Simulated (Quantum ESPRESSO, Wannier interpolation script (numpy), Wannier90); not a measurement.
# Berry curvature and Hall response of MnHg, part 3 of 3

Aim: the intrinsic anomalous Hall and Nernst conductivities of MnHg, and how far they are converged.

Quantum ESPRESSO and Wannier90; PBE, plane waves, spinors with spin–orbit coupling; Wannier interpolation.

So far. Step 2 (The state with spin–orbit coupling): The run ends ferromagnetic, in the typed pattern.

### Step 9. Berry-phase sums

Level of this step: Wannier interpolation of PBE plane-wave DFT on spinors with spin-orbit coupling, PseudoDojo norm-conserving fully relativistic potentials; rigid bands, intrinsic parts; majority spin along the axis (Wannier interpolation script (numpy)).

The Berry curvature peaks sharply where spin–orbit coupling splits states near the Fermi energy, so the sum is repeated on finer meshes, and a temperature smooths the occupation step.

A script takes Wannier90's subspace and gauge as they are, with no iterations of its own, and reads the exact spin matrices. Pairs of states closer than 0.02 eV are damped in the spin and orbital sums (the key broadening serves the optics alone). Meshes are rounded to multiples of the Wannier mesh, and the results are averaged over the point group, which imposes its zeros and equalities. The key l_leaves_out drops the listed p shells from the orbital operator. Vectors are given as (σ_yz, σ_zx, σ_xy). The axis is that of the majority spin, which the programs print as a positive magnetization (up less down electrons); the magnetic moment of electrons points against their spin, so papers that count along it give the other sign.

berry.in reads:

```
seed = w
model = wannier90
reduce_mesh = true
fermi_energy = 16.70690
temperature = 300
threads = 4
electrons = 19
moments = 0.000 -0.000 3.929  -0.000 0.000 -0.015
meshes = 28 28 28  64 64 64  96 96 96
outer_window = 6.65 51.94
frozen_window = 6.65 19.71
l_leaves_out = 2 5  # p shells of the metals
broadening = 0.2
plane = -0.0 -0.5 -0.5  0 1 0  0 0 1
plane_points = 61
node_window = 0.2
node_mesh = 14
```

On the command line:

```bash
$ python berry.py berry.in
```

Output:

```text
Wannier interpolation of Berry-phase quantities

 bands 74, functions 36, k-points 64 (4 4 4), neighbours 6
 states in the outer window: 64 to 73; frozen: 22 to 26
 subspace: Omega_I = 25.7352 A^2 [...]; least singular value of the projections 2.35e-01; [...]; share on the trial orbitals 0.9891
 total spread 44.6933 A^2
   n      centre (A)                     spread (A^2)
   1    1.6440    1.6440    1.6565     2.0247
   2    1.6440    1.6440    1.6565     1.9896
   3    1.6440    1.6440    1.6565     1.9376
   4    1.6440    1.6440    1.6565     2.0556
   5    1.6440    1.6440    1.6565     1.9372
   6    1.6440    1.6440    1.6565     2.0497
[...]
sums are averaged over 16 operations of the point group (8 with time reversal)
 Fermi level of the model for 19 electrons at 300 K: 16.6467 eV (-60 meV from the typed one)
 model ready after 10 s

 anomalous Hall conductivity at the Fermi level (S/cm)
   mesh            T = 0: yz          zx          xy    |  T: yz          zx          xy       seconds   points summed
   28   28   28          0.0         0.0        47.2  |         0.0         0.0        27.0      11.1     21952
   64   64   64          0.0         0.0        26.6  |         0.0         0.0        19.3      15.3     25920
   96   96   96          0.0         0.0        23.7  |         0.0         0.0        17.2      41.3     75712
 mesh 28 28 28: spin Hall z:xy x:yz y:zx     113.0     -21.2     -43.5; orbital     883.4     835.5     865.5; Nernst   0.000   0.000  -0.272
 mesh 64 64 64: spin Hall z:xy x:yz y:zx     110.8     -18.4     -48.7; orbital     883.2     835.8     865.9; Nernst   0.000   0.000  -0.258
 mesh 96 96 96: spin Hall z:xy x:yz y:zx     110.3     -14.7     -50.0; orbital     882.6     835.1     865.9; Nernst   0.000   0.000  -0.262
 largest part removed by the averaging on the shifted mesh 28 28 28 (noise of model and mesh): ahc 6, shc 13, ohc 6

 at the Fermi level, T = 300 K: states below 19.000, density of states 1.346 /eV a cell
 anomalous Nernst conductivity yz zx xy (A/(m K)):     0.000     0.000    -0.262
 plasma energies xx yy zz (eV):    5.865    5.865    5.686
 spin moment of the model (muB):    0.000    0.000    3.987
 orbital moment about the atoms (muB):   0.0000   0.0000   0.0116
 spin Hall conductivity ((hbar/e) S/cm); rows current, columns field
   x         0.0        0.0        0.0
             0.0        0.0      -14.7
             0.0       50.0        0.0
   y         0.0        0.0       14.7
             0.0        0.0        0.0
           -50.0        0.0        0.0
   z         0.0      110.3        0.0
          -110.3        0.0        0.0
             0.0        0.0        0.0
 orbital (atom-centred) Hall conductivity ((hbar/e) S/cm); rows current, columns field
   x         0.0        0.0        0.0
             0.0        0.0      835.1
             0.0     -865.9        0.0
   y         0.0        0.0     -835.1
             0.0        0.0        0.0
           865.9        0.0        0.0
   z         0.0      882.6        0.0
          -882.6        0.0        0.0
             0.0        0.0        0.0
[...]
curvature map on 61 x 61 points: largest |Omega| x y z (A^2)        0.0       39.4       21.9

 touching points of neighbouring bands within 0.2 eV: 26 found (3 s; the search isn't exhaustive)
    k (fractional)              lower band  E-EF (eV)  Chern number
  -0.2746  -0.0593   0.0000       19       0.162 line or unresolved
  -0.0593  -0.2746   0.0000       19       0.162 line or unresolved
  -0.2788   0.0899   0.0000       19       0.171 line or unresolved
   0.0899  -0.2788   0.0000       19       0.171 line or unresolved
   0.2954   0.1577   0.0000       19       0.166 line or unresolved
   0.1577   0.2954   0.0000       19       0.166 line or unresolved
   0.0812  -0.2774   0.0000       19       0.169 line or unresolved
  -0.2774   0.0812   0.0000       19       0.169 line or unresolved
   0.0208  -0.2718   0.0000       19       0.154 line or unresolved
  -0.2718   0.0208   0.0000       19       0.154 line or unresolved
  -0.0921   0.2791   0.0000       19       0.172 line or unresolved
   0.2791  -0.0921   0.0000       19       0.172 line or unresolved
   0.0000   0.0000  -0.2627       19       0.143       -1
   0.3065  -0.1863   0.0000       19       0.125 line or unresolved
  -0.1863   0.3065   0.0000       19       0.125 line or unresolved
   0.0908   0.2789   0.0000       19       0.172 line or unresolved
   0.2789   0.0908   0.0000       19       0.172 line or unresolved
  -0.0348   0.2725   0.0000       19       0.156 line or unresolved
   0.2725  -0.0348   0.0000       19       0.156 line or unresolved
   0.1826  -0.3049   0.0000       19       0.132 line or unresolved
  -0.3049   0.1826   0.0000       19       0.132 line or unresolved
   0.0526   0.2739   0.0000       19       0.160 line or unresolved
   0.2739   0.0526   0.0000       19       0.160 line or unresolved
  -0.2616  -0.3464   0.0000       19      -0.156 line or unresolved
  -0.3464  -0.2616   0.0000       19      -0.156 line or unresolved
   0.0000   0.0000   0.2627       19       0.143       +1

 done after 84 s
```

The job ended after 84 s (4 threads of Intel Xeon 6975P-C (Granite Rapids), shared host; peak memory 0.36 GiB).

Counting electrons on the dense mesh moves the Fermi energy by -60 meV from the typed one; the mesh and smearing of the self-consistent run and the miss of the model all enter. All sums of the script use the moved value.

The model follows the run's bands within 1.5 eV of the Fermi energy to 11 meV r.m.s. and 58 meV at worst, inside the 50 and 400 meV that were set as limits.

On the meshes from coarse to fine the Hall conductivity along the spin axis at 300 K reads 27, 19 and 17 S/cm. The value is small, and the last step changes it by about 2.

On the meshes from coarse to fine the spin Hall component z:xy at 300 K reads 113, 111 and 110 (hbar/e) S/cm. The last step changes it by under 1 %, so at the Fermi energy the sum has settled for this model.

T = 300 K, mesh [96, 96, 96]. The anomalous Hall conductivity, xy by shift of the Fermi energy, zero at the neutral filling:

shift of the Fermi energy (eV), anomalous Hall conductivity, xy (S/cm) and a bar from the least value:
```
    -1.50       -149 ###########
    -1.35       -207 #########
    -1.20       -240 #######
    -1.05       -238 #######
    -0.95       -304 #####
    -0.80       -389 #
    -0.65       -339 ###
    -0.50       -267 ######
    -0.35       -198 #########
    -0.20        -78 ##############
    -0.05         -2 ##################
     0.00         17 ##################
     0.05         34 ###################
     0.20         36 ###################
     0.35       -104 #############
     0.50       -272 ######
     0.65       -410 
     0.80        259 #############################
     0.95        255 #############################
     1.05        102 ######################
     1.20        -47 ################
     1.35        -52 ###############
     1.50        284 ##############################
```

T = 300 K, mesh [96, 96, 96]. Table of spin Hall conductivity, z:xy by shift of the Fermi energy, zero at the neutral filling:

shift of the Fermi energy (eV), spin Hall conductivity, z:xy ((hbar/e) S/cm) and a bar from the least value:
```
    -1.50        261 ##############################
    -1.35        186 ##########################
    -1.20        143 #######################
    -1.05        133 #######################
    -0.95        122 ######################
    -0.80        163 #########################
    -0.65        187 ##########################
    -0.50        169 #########################
    -0.35        159 ########################
    -0.20        139 #######################
    -0.05        119 ######################
     0.00        110 ######################
     0.05         99 #####################
     0.20         39 ##################
     0.35        -49 #############
     0.50       -197 #####
     0.65       -286 
     0.80       -168 ######
     0.95       -153 #######
     1.05       -108 ##########
     1.20         16 #################
     1.35        -21 ###############
     1.50        -28 ##############
```

Sign(Ω) log10(1 + |Ω|/Å²), Ω along z of the filled states over k along [0.0, 1.0, 0.0] and k along [0.0, 0.0, 1.0].

Values, 12 rows by 16 columns, each cell a mean:
```
 0.11  0.09  0.17  0.23 -0.02 -0.04 -0.05 -0.05 -0.05 -0.05 -0.04 -0.02  0.23  0.17  0.09  0.11
 0.03  0.04  0.06  0.19  0.09 -0.03 -0.05 -0.06 -0.06 -0.05 -0.03  0.09  0.19  0.06  0.04  0.03
-0.11 -0.07 -0.06  0.28  0.47  0.13  0.04 -0.02 -0.02  0.04  0.13  0.47  0.28 -0.06 -0.07 -0.11
-0.03 -0.07 -0.41 -0.15 -0.20 -0.08 -0.01 -0.01 -0.01 -0.01 -0.08 -0.20 -0.15 -0.41 -0.07 -0.03
-0.03 -0.05 -0.12 -0.13 -0.02  0.03  0.02  0.01  0.01  0.02  0.03 -0.02 -0.13 -0.12 -0.05 -0.03
-0.01 -0.03 -0.08 -0.13  0.06  0.05  0.04  0.04  0.04  0.04  0.05  0.06 -0.13 -0.08 -0.03 -0.01
-0.01 -0.03 -0.08 -0.13  0.06  0.05  0.04  0.04  0.04  0.04  0.05  0.06 -0.13 -0.08 -0.03 -0.01
-0.03 -0.05 -0.12 -0.13 -0.02  0.03  0.02  0.01  0.01  0.02  0.03 -0.02 -0.13 -0.12 -0.05 -0.03
-0.03 -0.07 -0.41 -0.15 -0.20 -0.08 -0.01 -0.01 -0.01 -0.01 -0.08 -0.20 -0.15 -0.41 -0.07 -0.03
-0.11 -0.07 -0.06  0.28  0.47  0.13  0.04 -0.02 -0.02  0.04  0.13  0.47  0.28 -0.06 -0.07 -0.11
 0.03  0.04  0.06  0.19  0.09 -0.03 -0.05 -0.06 -0.06 -0.05 -0.03  0.09  0.19  0.06  0.04  0.03
 0.11  0.09  0.17  0.23 -0.02 -0.04 -0.05 -0.05 -0.05 -0.05 -0.04 -0.02  0.23  0.17  0.09  0.11
```
Columns: k along [0.0, 1.0, 0.0] from -0.5 to 0.5; rows upwards: k along [0.0, 0.0, 1.0] from -0.5 to 0.5.

Touching points found near the Fermi energy:

```tsv
k1	k2	k3	lower band of the model	E - EF (eV)	Chern number (0: line or unresolved)
-0.2746	-0.0593	0	19	0.162	0
-0.0593	-0.2746	0	19	0.162	0
-0.2788	0.0899	0	19	0.171	0
0.0899	-0.2788	0	19	0.171	0
0.2954	0.1577	0	19	0.166	0
0.1577	0.2954	0	19	0.166	0
0.0812	-0.2774	0	19	0.169	0
-0.2774	0.0812	0	19	0.169	0
0.0208	-0.2718	0	19	0.154	0
-0.2718	0.0208	0	19	0.154	0
-0.0921	0.2791	0	19	0.172	0
0.2791	-0.0921	0	19	0.172	0
0	0	-0.2627	19	0.143	-1
0.3065	-0.1863	0	19	0.125	0
-0.1863	0.3065	0	19	0.125	0
0.0908	0.2789	0	19	0.172	0
0.2789	0.0908	0	19	0.172	0
-0.0348	0.2725	0	19	0.156	0
0.2725	-0.0348	0	19	0.156	0
0.1826	-0.3049	0	19	0.132	0
-0.3049	0.1826	0	19	0.132	0
0.0526	0.2739	0	19	0.16	0
0.2739	0.0526	0	19	0.16	0
-0.2616	-0.3464	0	19	-0.156	0
-0.3464	-0.2616	0	19	-0.156	0
0	0	0.2627	19	0.143	1
```

Lorentzian half width 0.2 eV; sound only where both levels lie in the frozen window. The interband conductivity by photon energy:

```tsv
photon energy (eV)	Re xx = Re yy (S/cm)	Re zz (S/cm)	Re xy (S/cm)	Im xy (S/cm)
0.0000	2615	2782	-53	0
0.2500	3011	3607	-88	-7
0.5000	2522	2955	-67	-61
0.7500	2499	2730	-28	-55
1.0000	2531	2682	-14	-49
1.2500	2589	2681	-4	-34
1.5000	2794	2839	-2	-19
1.7500	3099	3123	-30	10
2.0000	3354	3346	-79	-24
2.2500	3487	3426	-82	-80
2.5000	3544	3463	-45	-132
2.7500	3676	3612	14	-137
3.0000	3974	3950	52	-110
3.2500	4437	4470	65	-84
3.5000	4820	4822	50	-74
3.7500	4993	4975	36	-70
4.0000	5318	5288	58	-100
4.2500	6198	6314	27	-104
4.5000	7198	7244	120	-240
4.7500	6769	6721	322	-132
5.0000	5390	5460	300	68
5.2500	4375	4358	193	137
5.5000	3692	3662	108	118
5.7500	3253	3240	91	77
6.0000	3083	3069	113	53
```

### Step 10. Spin Hall conductivity by postw90

postw90 gives one component by its own formula, as a check of size and sign.

w.win reads:

```
(the same file with)
berry = true
berry_task = shc
shc_method = qiao
berry_kmesh = 20 20 20
shc_alpha = 1
shc_beta = 2
shc_gamma = 3
kubo_adpt_smr = false
kubo_smr_fixed_en_width = 0.02
fermi_energy_min = 15.7069
fermi_energy_max = 17.7069
fermi_energy_step = 0.1
```

On the command line:

```bash
$ OMP_NUM_THREADS=1 mpirun -n 4 postw90.x w > shc.out
```

Output:

```text
[excerpt: banners, tables of k-points and intermediate centres left out]
                                    SYSTEM
                                    ------
                              Lattice Vectors (Ang)
                    a_1     3.288000   0.000000   0.000000
                    a_2     0.000000   3.288000   0.000000
                    a_3     0.000000   0.000000   3.313000
                   Unit Cell Volume:      35.81666  (Ang^3)
                        Reciprocal-Space Vectors (Ang^-1)
                    b_1     1.910944   0.000000   0.000000
                    b_2     0.000000   1.910944   0.000000
                    b_3     0.000000   0.000000   1.896524
 *----------------------------------------------------------------------------*
 |   Site       Fractional Coordinate          Cartesian Coordinate (Ang)     |
 +----------------------------------------------------------------------------+
 | mn   1   0.50000   0.50000   0.50000   |    1.64400   1.64400   1.65650    |
 | hg   1   0.00000   0.00000   0.00000   |    0.00000   0.00000   0.00000    |
 *----------------------------------------------------------------------------*
 *-------------------------------- POSTW90 -----------------------------------*
 |  Number of Wannier Functions               :                36             |
 |  Number of electrons per state             :                 1             |
 |  Scissor shift applied to conduction bands :             0.000             |
 |  Number of valence bands                   :       not defined             |
 |  Fermi energy     :      21 steps from   15.707 to   17.707 eV             |
 |  Output verbosity (1=low, 5=high)          :                 1             |
 |  Timing Level (1=low, 5=high)              :                 1             |
[... cut ...]
 +----------------------------------------------------------------------------+
 | Completeness relation is fully satisfied [Eq. (B1), PRB 56, 12847 (1997)]  |
 +----------------------------------------------------------------------------+
 |                  b_k Vectors (Ang^-1) and Weights (Ang^2)                  |
 |                  ----------------------------------------                  |
 |            No.         b_k(x)      b_k(y)      b_k(z)        w_b           |
 |            ---        --------------------------------     --------        |
 +----------------------------------------------------------------------------+
 |                           b_k Directions (Ang^-1)                          |
 |                           -----------------------                          |
 |            No.           x           y           z                         |
 |            ---        --------------------------------                     |
 +----------------------------------------------------------------------------+
 Reading restart information from file w.chk :
 written on   at 21:58:50 ... done
 Reading overlaps from w.mmn in get_AA_R
 Reading spin matrices from w.spn in get_SS_R : Created
 Reading spin matrices from w.spn in get_SHC_R : Created
 Reading overlaps from w.mmn in get_SHC_R
 Properties calculated in module  b e r r y
   * Spin Hall Conductivity
     Qiao's SHC (Phys.Rev.B 98.214402)
     Fermi energy scan
 Calculation started
 Interpolation grid: 20 20 20
 Using fixed smearing
       fixed smearing width    0.020 eV
 Output data files related to Spin Hall conductivity:
   * w-shc-fermiscan.dat
 All done: postw90 exiting
```

T = 0 K, mesh [20, 20, 20]. The spin Hall conductivity, z:xy by shift of the Fermi energy, zero at the Fermi energy typed for the model:

```tsv
shift of the Fermi energy (eV)	spin Hall conductivity, z:xy ((hbar/e) S/cm)
-1.000	404
-0.900	243
-0.800	176
-0.700	280
-0.600	373
-0.500	88.5
-0.400	118
-0.300	264
-0.200	104
-0.100	61.3
0.000	496
0.100	-7.7
0.200	-156
0.300	-51.2
0.400	-40.8
0.500	-276
0.600	-387
0.700	-193
0.800	-250
0.900	-106
1.000	-97.1
```

The scan is centred on the Fermi energy typed for the model. At zero temperature and on this coarse mesh it is a rough check: at zero shift it gives 496, and the dense sum at 300 K gave 110 for this component, at a Fermi energy moved by -60 meV.

### Step 11. Summary of results

```yaml
state: ferromagnetic
anomalous_hall_conductivity_at_300_k_yz_zx_xy: 0, 0, 17 S/cm
anomalous_nernst_conductivity_at_300_k: 0, 0, -0.26 A/(m K), in doubt
spin_hall_conductivity_z_xy_spin_current_field_at_300_k: 110 (hbar/e) S/cm
wannier_functions: 36, miss along the path 11 meV r.m.s. near the Fermi energy
```

At 300 K the intrinsic Hall conductivity along the spin axis is 17 S/cm. The spin Hall conductivity z:xy is 110 (hbar/e) S/cm. Within ±1.0 eV this spin Hall component is largest in size, about -286, with the Fermi energy shifted by 0.65 eV, and it changes sign in that range; away from zero shift the mesh wasn't checked. In doubt: the Nernst value (not checked against a second model). A shift of the Fermi energy by ±0.1 eV moves the largest component between -23.7 and 51.2 S/cm, so doping, disorder or another functional can change it much. The curvature on the map reaches about 22 Å². The search found 2 touching points with a Chern number within 0.2 eV of the Fermi energy; their charges sum to +0. In the results only the spin Hall component with the spin along the moments is given; where spin–orbit splittings are small, it also hangs on the damping of close pairs (0.02 eV here). Only the intrinsic part is computed; wherever there are carriers, scattering adds side-jump and skew parts of either sign. The typed magnetic state was kept; it was not shown to be the lowest, and a real sample may order otherwise.

[Logs and program files are shortened in this print: banners, set-up blocks, solver, clock and traceback lines can be left out without a mark of their own.]

[Logs are printed without paths, hosts, clocks, repeated set-up lines and the standing remarks that a program may print on its own settings, such as how far it seeks lower states.]

[Hosts, paths, dates, database ids (printed as entryN), source tags and the programs' standing remarks are cut or masked in the printed files.]

[Where a cell is said to come from a database of computed structures, the database is the Materials Project.]

[Lattice constants of own cells that a recipe calls measured were typed without a cited source.]

[This study's Quantum ESPRESSO runs used version 7.5.]
